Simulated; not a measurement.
## V_B-H3 (0) in a 250-atom cell of BP (F-43m)

Wanted: the geometry of V_B-H3 at charge 0 in BP (F-43m), and the states that it brings. We take a cell of 250 host atoms with 1 B taken out and 3 H put in.

Calculated with an electronic-structure code; plane-wave PAW DFT, LDA; relaxation and single points of a defect supercell.

## 1. Set-up

The cell holds 252 atoms: 124 B, 125 P and 3 H. Its edges and angles: a = 15.876 Å, b = 15.876 Å, c = 15.876 Å, α = 60.0°, β = 60.0°, γ = 60.0°. It derives from BP (space group F-43m). Nearest the centre at fractional (0.400, 0.600, 0.400): H251 at 0.52 Å, H250 at 0.52 Å, H252 at 0.52 Å, P126 at 1.94 Å, P135 at 1.94 Å, P86 at 1.94 Å, P134 at 1.94 Å, B127 at 3.18 Å.

The host's dielectric constants go in as inputs: 9.30 for the electrons alone, 9.45 with the ions, computed on the host (DFPT, PBEsol, on the LDA cell), and a cell off the functional's own equilibrium shifts the ionic part.

The cell's shortest repeat is 15.9 Å.

## 2. Relaxation, LDA

Random displacements of about 0.05 Å break the site symmetry at the start, so that the relaxation can reach a distorted minimum if there is one. Forces are taken at the zone centre alone.

File q0.relax_smeared/input.yaml:

```yaml
crystal:
  lattice:
    - [0.0, 2.24515752, 2.24515752]
    - [2.24515752, 0.0, 2.24515752]
    - [2.24515752, 2.24515752, 0.0]
  atoms:
    - { symbol: B, position: [0.0, 0.0, 0.0] }
    - { symbol: P, position: [0.25, 0.25, 0.25] }
  supercell: [5, 5, 5]
  defects:
    - { vacancy: 134 }
    - { interstitial: { symbol: H, position: [0.35959, 0.61347, 0.41347] } }
    - { interstitial: { symbol: H, position: [0.41347, 0.55959, 0.41347] } }
    - { interstitial: { symbol: H, position: [0.41347, 0.61347, 0.35959] } }
basis:
  ecutwfc: 420
  xc_grid: 2
hamiltonian:
  xc: lda
kpoints:
  mp_grid: { grid: [1, 1, 1] }
scf:
  occupations: { method: fermi_dirac, width: 0.01 }
  max_iter: 60
output:
  forces: true
  charged_corrections:
    epsilon: 9.3
    static_epsilon: 9.45
    defect_position: [0.4, 0.6, 0.4]
relax:
  f_tol: 0.01
  max_steps: 80
  random_displacement: { amplitude: 0.05, seed: 7 }
checkpoint:
  write: "../q0.relax_smeared.run"
  compress: false
  write_wavefunctions: true
  write_every: 100000
```

Command:

```bash
dft run input.yaml --threads 4 --pin off --max-ram 18841MiB --backend cpu --events-out ev --progress --plain --runs-dir out
```

Numbers of over 12 decimals in the logs are rounded to 6 here.

What it wrote:

```text
[... repeated set-up lines and file paths are left out, and long positions are rounded to six places ...]
Engine: dft, aarch64-unknown-linux-gnu
Pseudopotentials: kind: paw
Pseudopotential: B, paw, valence charge 3, recommended cutoff 420 eV (normal), B.paw
Pseudopotential: P, paw, valence charge 5, recommended cutoff 420 eV (normal), P.paw
Pseudopotential: H, paw, valence charge 1, recommended cutoff 420 eV (normal), H.paw
Functional definition: SPW92
  exchange = slater_x
  correlation = pw_c
Crystal: 252 atoms, lattice volume = 2829.310 Å³
Basis set: ecut = 420 eV, 55345 PW (Γ), exchange–correlation on 216×216×216 points (8 copies of the dense FFT grid, shifted against one another)
Bands: 752, of which v1, the nominal top of the filled ones, is band 500 counted from 1 (499 counted from 0)
Symmetry: 1 space group operations
k-points: 1
Non-local potential: B, projectors of the file, l = 0: 2, l = 1: 2, l = 2: 1
Non-local potential: P, projectors of the file, l = 0: 2, l = 1: 2, l = 2: 2
Non-local potential: H, projectors of the file, l = 0: 2, l = 1: 1
PAW form: soft (Blöchl's): semilocal exchange-correlation on the pseudo side does not see the compensation charge
PAW frozen core: B, regenerated for the run's functional, and the local potential with it (the file was generated under x = pbe(κ = 0.804, μ = 0.219515), c = pbe(β = 0.066725))
PAW frozen core: P, regenerated for the run's functional, and the local potential with it (the file was generated under x = pbe(κ = 0.804, μ = 0.219515), c = pbe(β = 0.066725))
PAW one-centre angular grid: B, 110 points (default); XC on 64 Gauss nodes
PAW one-centre angular grid: P, 110 points (default); XC on 64 Gauss nodes
PAW one-centre angular grid: H, 110 points (default); XC on 64 Gauss nodes
Initial density: superposition of atomic densities (neutral atoms: chi_scale 0, normalization atom), corrected by the library's trained network
Initial wavefunctions: pseudopotential atomic-orbital guess
Functional: x = slater, c = lda
SCF iter   1: F=—  HF=-109457.371909 eV  |F-HF|=—  |Δ(HF+E_count)|=         —  Δρ=5.37e-3  dr2=1.79e0  ethr=1.77e-3  ⟨swp⟩=7.0  Hψ=3828  notcnv=0  defer=208
preconditioner: auto → Resta (q_TF=auto, 2.294 Å⁻¹)  ε∞=5.1  [insulator: Δε(μ)=0.831 eV  Ē_g=10.891 eV  σ=0.010 eV  W_gap=1.00  n_scr=560 (ndim 8)  ℏωp=22.1 eV  f_vac=0.000  D(μ)=0.00/eV (n_scr^D=0)  ε∞_Penn≈5.1]
SCF iter   2: F=—  HF=-109457.012982 eV  |F-HF|=—  |Δ(HF+E_count)|=   3.59e-1  Δρ=2.70e-3  dr2=2.25e-1  ethr=1.79e-4  ⟨swp⟩=3.0  Hψ=876  notcnv=0  defer=246
SCF iter   3: F=—  HF=-109456.956781 eV  |F-HF|=—  |Δ(HF+E_count)|=   5.62e-2  Δρ=7.45e-4  dr2=1.08e-2  ethr=2.25e-5  ⟨swp⟩=3.0  Hψ=1013  notcnv=0  defer=246
SCF iter   4: F=—  HF=-109456.954326 eV  |F-HF|=—  |Δ(HF+E_count)|=   2.46e-3  Δρ=9.76e-5  dr2=3.39e-4  ethr=1.08e-6  ⟨swp⟩=2.0  Hψ=1007  notcnv=0  defer=246
SCF iter   5: F=—  HF=-109456.954392 eV  |F-HF|=—  |Δ(HF+E_count)|=   6.56e-5  Δρ=2.65e-5  dr2=2.38e-5  ethr=3.39e-8  ⟨swp⟩=2.0  Hψ=1252  notcnv=0  defer=246
SCF iter   6: F=-109456.954390 eV  HF=-109456.954391 eV  |F-HF|=7.00e-7  |Δ(HF+E_count)|=   8.11e-7  Δρ=6.06e-6  dr2=1.36e-6  ethr=2.50e-10  ⟨swp⟩=5.0  Hψ=1980  notcnv=0
SCF 1 converged in 6 iterations: F = -109456.954390 eV  dr2 = 1.36e-6
  greatest PAW one-centre occupation: 0.781 electrons in one spin orbital (limit 2), on the P atom at site 133 (counted from 0), in its partial waves of l = 0
relax step   1: F+E_penalty+E_count = -109456.95439040 eV  Δ(F+E_penalty+E_count) = +0.000e0 eV  max|allowed force component| = 5.102e0 eV/Å  Δτ_max = 0.0000 Å  (6 SCF iters, dr2 threshold 2.50e-6 eV, accepted)
[... the SCF cycles and remarks between the steps are left out from here to the last step ...]
relax step   2: F+E_penalty+E_count = -109464.72467788 eV  Δ(F+E_penalty+E_count) = -7.770e0 eV  max|allowed force component| = 2.153e0 eV/Å  Δτ_max = 0.1948 Å  (5 SCF iters, dr2 threshold 1.00e-4 eV, accepted)
relax step   3: F+E_penalty+E_count = -109466.93138809 eV  Δ(F+E_penalty+E_count) = -2.207e0 eV  max|allowed force component| = 6.633e-1 eV/Å  Δτ_max = 0.1961 Å  (5 SCF iters, dr2 threshold 1.00e-4 eV, accepted)
relax step   4: F+E_penalty+E_count = -109467.10415017 eV  Δ(F+E_penalty+E_count) = -1.728e-1 eV  max|allowed force component| = 2.518e-1 eV/Å  Δτ_max = 0.2000 Å  (5 SCF iters, dr2 threshold 4.17e-5 eV, accepted)
relax step   5: F+E_penalty+E_count = -109467.13302048 eV  Δ(F+E_penalty+E_count) = -2.887e-2 eV  max|allowed force component| = 3.849e-2 eV/Å  Δτ_max = 0.0750 Å  (5 SCF iters, dr2 threshold 6.01e-6 eV, accepted)
relax step   6: F+E_penalty+E_count = -109467.13353020 eV  Δ(F+E_penalty+E_count) = -5.097e-4 eV  max|allowed force component| = 2.840e-2 eV/Å  Δτ_max = 0.0112 Å  (5 SCF iters, accepted)
SCF iter   1: F=—  HF=-109467.133612 eV  |F-HF|=—  |Δ(HF+E_count)|=         —  Δρ=7.61e-5  dr2=1.18e-4  ethr=1.56e-7  ⟨swp⟩=5.0  Hψ=1728  notcnv=0  defer=246
SCF iter   2: F=—  HF=-109467.133571 eV  |F-HF|=—  |Δ(HF+E_count)|=   4.17e-5  Δρ=3.94e-5  dr2=2.76e-5  ethr=1.18e-8  ⟨swp⟩=2.0  Hψ=1240  notcnv=0  defer=246
SCF iter   3: F=—  HF=-109467.133696 eV  |F-HF|=—  |Δ(HF+E_count)|=   1.25e-4  Δρ=4.09e-6  dr2=4.15e-7  ethr=2.76e-9  ⟨swp⟩=2.0  Hψ=992  notcnv=0  defer=246
SCF iter   4: F=-109467.133695 eV  HF=-109467.133695 eV  |F-HF|=1.08e-8  |Δ(HF+E_count)|=   8.29e-8  Δρ=8.60e-7  dr2=2.70e-8  ethr=1.00e-11  ⟨swp⟩=5.0  Hψ=2135  notcnv=0
SCF 7 converged in 4 iterations: F = -109467.133695 eV  dr2 = 2.70e-8
relax step   7: F+E_penalty+E_count = -109467.13369545 eV  Δ(F+E_penalty+E_count) = -1.653e-4 eV  max|allowed force component| = 1.433e-3 eV/Å  Δτ_max = 0.0053 Å  (4 SCF iters, accepted)
NSCF: frozen V_eff on 1 k-points
the band table was solved once a step of the walk had ended and its energy, with any forces and stress, was formed, with the checks that follow a solve (3332 applications of the Hamiltonian). They found nothing against the state; [...]
SCF converged after 4 iterations
Free energy (F): -109467.133695 eV
Harris-Foulkes:  -109467.133695 eV  (|F-HF|=1.08e-8)
Internal energy: -109467.133695 eV  (E = F + TS)
E sigma→0 (E₀):  -109467.133695 eV
Fermi energy:    10.099781 eV
--- Per-component energies (eV) ---
  E_band       = 2904.079725
  E_kinetic    = 15494.897694
  E_local      = -8563.183824  (includes V_loc(G=0)·N_el)
  E_nonlocal   = 5877.143130
  E_hartree    = 2100.447299
  E_xc         = -11872.836922
  E_vxc        = -12664.628195  (∫ρ·V_xc dr)
  E_paw        = -76526.768315  (= ΣΔE_a)
  E_vpaw       = -1441.039191  (= ΣTr[D̂ρ^β])
  E_aug_tail   = -0.003625  (compensation charges beyond the density's cutoff)
  E_ewald      = -35997.181521
  E_core_change = 20.352388  (= ΣΔE_core)
  E_smearing   = -0.000000  (= −TS)
  E_closure    = 0.000000  (closes the sum)
  Σ components = -109467.133695   (vs F -109467.133695, Δ=0.00e0)
--- Forces (eV/Å), atoms counted from 1 ---
  atom   1  B     -0.00000505     0.00000189    -0.00000609
  atom   2  P      0.00003761     0.00000291    -0.00000194
  [... 83 atoms left out ...]
  atom  86  P     -0.00078135    -0.00143343    -0.00080406
  [... 39 atoms left out ...]
  atom 126  P     -0.00109405    -0.00037851    -0.00044202
  atom 127  B     -0.00016437    -0.00058451     0.00029841
  [... 6 atoms left out ...]
  atom 134  P     -0.00118674    -0.00084637     0.00018333
  atom 135  P      0.00009468     0.00007502     0.00105949
  atom 136  B     -0.00016096     0.00024504     0.00002758
  [... 37 atoms left out ...]
  atom 174  B     -0.00045308    -0.00082751    -0.00017183
  [... 75 atoms left out ...]
  atom 250  H     -0.00132800     0.00041214     0.00048666
  atom 251  H      0.00058856    -0.00130942     0.00076468
  atom 252  H      0.00142490     0.00118547    -0.00095481
  max |Σ_I F_I| component: 1.30e-5 eV/Å
--- Band table (eV) ---
  k-point 0: bands = ["-6.2057", "-5.4939", "-5.4939", "-5.4873", [... 744 left out ...] "15.9335", "15.9398", "15.9398", "15.9524"]
--- Relaxed structure (7 steps of the walk, 7 accepted, 0 SCFs on fresh bases) ---
  F+E_penalty+E_count = -109467.13369545 eV   max|allowed force component| = 1.433e-3 eV/Å
  atoms:
    - { symbol: B, position: [-8.889213000561093e-6, -1.5974696847372503e-5, 1.970465616251694e-5] }
    - { symbol: P, position: [0.049972, 0.050008, 0.050001] }
    [... 83 atoms left out ...]
    - { symbol: P, position: [0.235256, 0.655958, 0.456038] }
    [... 39 atoms left out ...]
    - { symbol: P, position: [0.455999, 0.435201, 0.456042] }
    - { symbol: B, position: [0.400188, 0.395773, 0.603801] }
    [... 6 atoms left out ...]
    - { symbol: P, position: [0.456004, 0.655960, 0.235260] }
    - { symbol: P, position: [0.451466, 0.651420, 0.451505] }
    - { symbol: B, position: [0.399952, 0.599908, 0.600870] }
    [... 37 atoms left out ...]
    - { symbol: B, position: [0.603761, 0.395781, 0.400224] }
    [... 75 atoms left out ...]
    - { symbol: H, position: [0.341067, 0.635720, 0.435798] }
    - { symbol: H, position: [0.435741, 0.541012, 0.435788] }
    - { symbol: H, position: [0.435696, 0.635641, 0.341076] }
```

It took 7.7 min on 4 threads of Arm Neoverse V2, shared host; peak memory 5.5 GiB; 30 min of CPU time.

Step by step:

```tsv
step	energy less that of the first step (eV)	largest force component (eV/Å)
1	0.0000	5.1020
2	-7.7703	2.1532
3	-9.9770	0.6633
4	-10.1498	0.2518
5	-10.1786	0.0385
6	-10.1791	0.0284
7	-10.1793	0.0014
```

The atoms that moved most (Å, from the sites as typed, ahead of the random displacement, the mean shift of all atoms taken out):

```tsv
atom	dx	dy	dz	length
H250	0.499	0.040	0.040	0.502
H251	0.040	0.498	0.040	0.501
H252	0.039	0.039	0.497	0.500
P134	-0.100	-0.100	0.133	0.194
P126	-0.100	0.133	-0.100	0.194
P86	0.133	-0.100	-0.100	0.194
B127	-0.007	0.042	-0.047	0.064
B87	0.042	-0.007	-0.047	0.064
```

The largest force component ends at 0.0014 eV/Å, within the tolerance of 0.01 eV/Å. The energy fell by 10.18 eV, counted from the randomly displaced start.

Neighbours of the ideal centre at the end:

```tsv
atom	distance (Å)
H252	0.882
H250	0.883
H251	0.884
P135	2.001
P134	2.136
P86	2.136
P126	2.136
B144	3.187
B184	3.188
B136	3.188
B85	3.188
B133	3.188
B125	3.188
B142	3.238
B95	3.238
B182	3.238
```

Neighbours of the added atoms: H250: P86 1.43, H252 1.50, H251 1.50 Å; H251: P126 1.43, H252 1.50, H250 1.50 Å; H252: P134 1.43, H251 1.50, H250 1.50 Å.

(Continued in part 2 of 2.)

[Logs are printed without paths, hosts, clocks, repeated set-up lines and the standing remarks that a program may print on its own settings, such as how far it seeks lower states.]

[Hosts, paths, dates, database ids (printed as entryN), source tags and the programs' standing remarks are cut or masked in the printed files.]

[A defect's name tells the site on which it was built; relaxed atoms can leave that site.]

[For some hosts the program warned that the k-mesh of the response run may be too coarse for force constants and the static dielectric constant; such warnings are not shown here.]
